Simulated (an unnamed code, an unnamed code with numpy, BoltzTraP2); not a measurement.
## MgO: |S| of electrons against n = N_ionised, fitted and tested on a withheld row

System: MgO, 1 Mg and 1 O in the cell, space group P-6m2. Cell as run: a = 2.909, b = 2.909, c = 2.657 Å, angles 90.0, 90.0, 120.0°, 2 atoms. From the study “MgO: polar coupling, polarons and model mobilities”.

Method: DFT PBEsol, scalar-relativistic, plane waves, PAW (unnamed code). Settings shared by all rows: cutoff 420 eV. The relaxation-time mobilities include in-scattering, computed again from the inputs after a first pass without it. The continuum model cannot tell whether a carrier traps itself on a few atoms, as holes do in many halides and oxides. Two models stand side by side: the polaron model dresses the carrier and counts polar modes alone, while the relaxation-time model keeps the bare mass and adds acoustic and impurity scattering, so their mobilities need not agree. Hellwarth's formula also reads low where kT is well under the phonon energy, by about 3kT/2ħω. These are closed-form models on parabolic, isotropic bands, good for trends.

Parabolic valleys; elastic rates added, polar scattering with in-scattering (Rode's ladder).

Computed values, one withheld:

```csv
n = N_ionised (cm⁻³),|S| of electrons (μV/K)
1.000e15,890
1.000e16,692
1.000e17,?
1.000e18,305
1.000e19,122
1.000e20,36
```

Q: What |S| of electrons should the row at n = N_ionised = 1.000e17 cm⁻³ hold? Fit a suitable law to the other rows.

**Law.** For a non-degenerate semiconductor the Seebeck coefficient moves by (k/e) ln 10 = 198 μV/K for each decade of carriers, a straight line in log10 n. Only rows with |S| over 200 μV/K (a picked bound, near the onset of degeneracy) and past any maximum of |S| are used. In symbols, S = c0 + c1 log10 n, with |S| of electrons in μV/K.

**Fit.** Least squares on 3 rows: the means are 16.3333 for log10 n and 629 for the value; the sums about the means are Sxx = 4.66667 and Sxy = -909. So c1 = Sxy/Sxx = -194.79 and c0 = 629 − c1 × 16.3333 = 3810.5.

```csv
n = N_ionised (cm⁻³),log10 n,computed,fit,computed − fit
1.000e15,15,890,888.7,1.3
1.000e16,16,692,693.9,-1.9
1.000e18,18,305,304.3,0.7
```

The slope is -195 μV/K a decade, 98 % of the non-degenerate 198.

**Prediction.** At n = N_ionised = 1.000e17 cm⁻³, log10 n = 17, so the law predicts 499.1 μV/K. The computed value is 497 μV/K, 2.1 below the prediction (0.4 % of it). The row lies between fitted rows, so this is an interpolation.

Wall times in the study that this comes from, which may hold more runs than are used here (PBEsol, MgO, 2 atoms), all on 2 threads of Arm Neoverse V2, shared host:

| program | run | k-mesh | cutoff | dense mesh | runs | wall time |
| --- | --- | --- | --- | --- | --- | --- |
| unnamed code | SCF | 9×9×6 | 420 eV | – | 1 | 0.66 s |
| unnamed code | cell relaxation | 9×9×8 | 420 eV | – | 2 | 1.9 to 7.5 s each |
| unnamed code | SCF | 9×9×8 | 420 eV | – | 3 | 0.82 to 11 s each |
| unnamed code | SCF, dense-mesh levels and bands, from a saved state | 9×9×8 | 420 eV | 18×18×18 | 1 | 4.8 s |
| unnamed code | SCF and states at listed k-points, from a saved state | 9×9×8 | 420 eV | – | 1 | 2.6 s |
| BoltzTraP2 | BoltzTraP2 interpolation and integration | – | – | 18×18×18 | 1 | 4.2 s |
| unnamed code | SCF and states at listed k-points | 9×9×8 | 420 eV | – | 4 | 1.2 s each |
| unnamed code | relaxation of atoms and states at listed k-points | 9×9×8 | 420 eV | – | 2 | 2.2 to 5.5 s each |
| unnamed code | DFPT phonons | 9×9×8 | 420 eV | – | 1 | 32 s |

[Launcher and loader lines and one remark on files are left out of these logs.]

[Logs are printed without paths, hosts, clocks, repeated set-up lines and the standing remarks that a program may print on its own settings, such as how far it seeks lower states.]

[Hosts, paths, dates, database ids (printed as entryN), source tags and the programs' standing remarks are cut or masked in the printed files.]
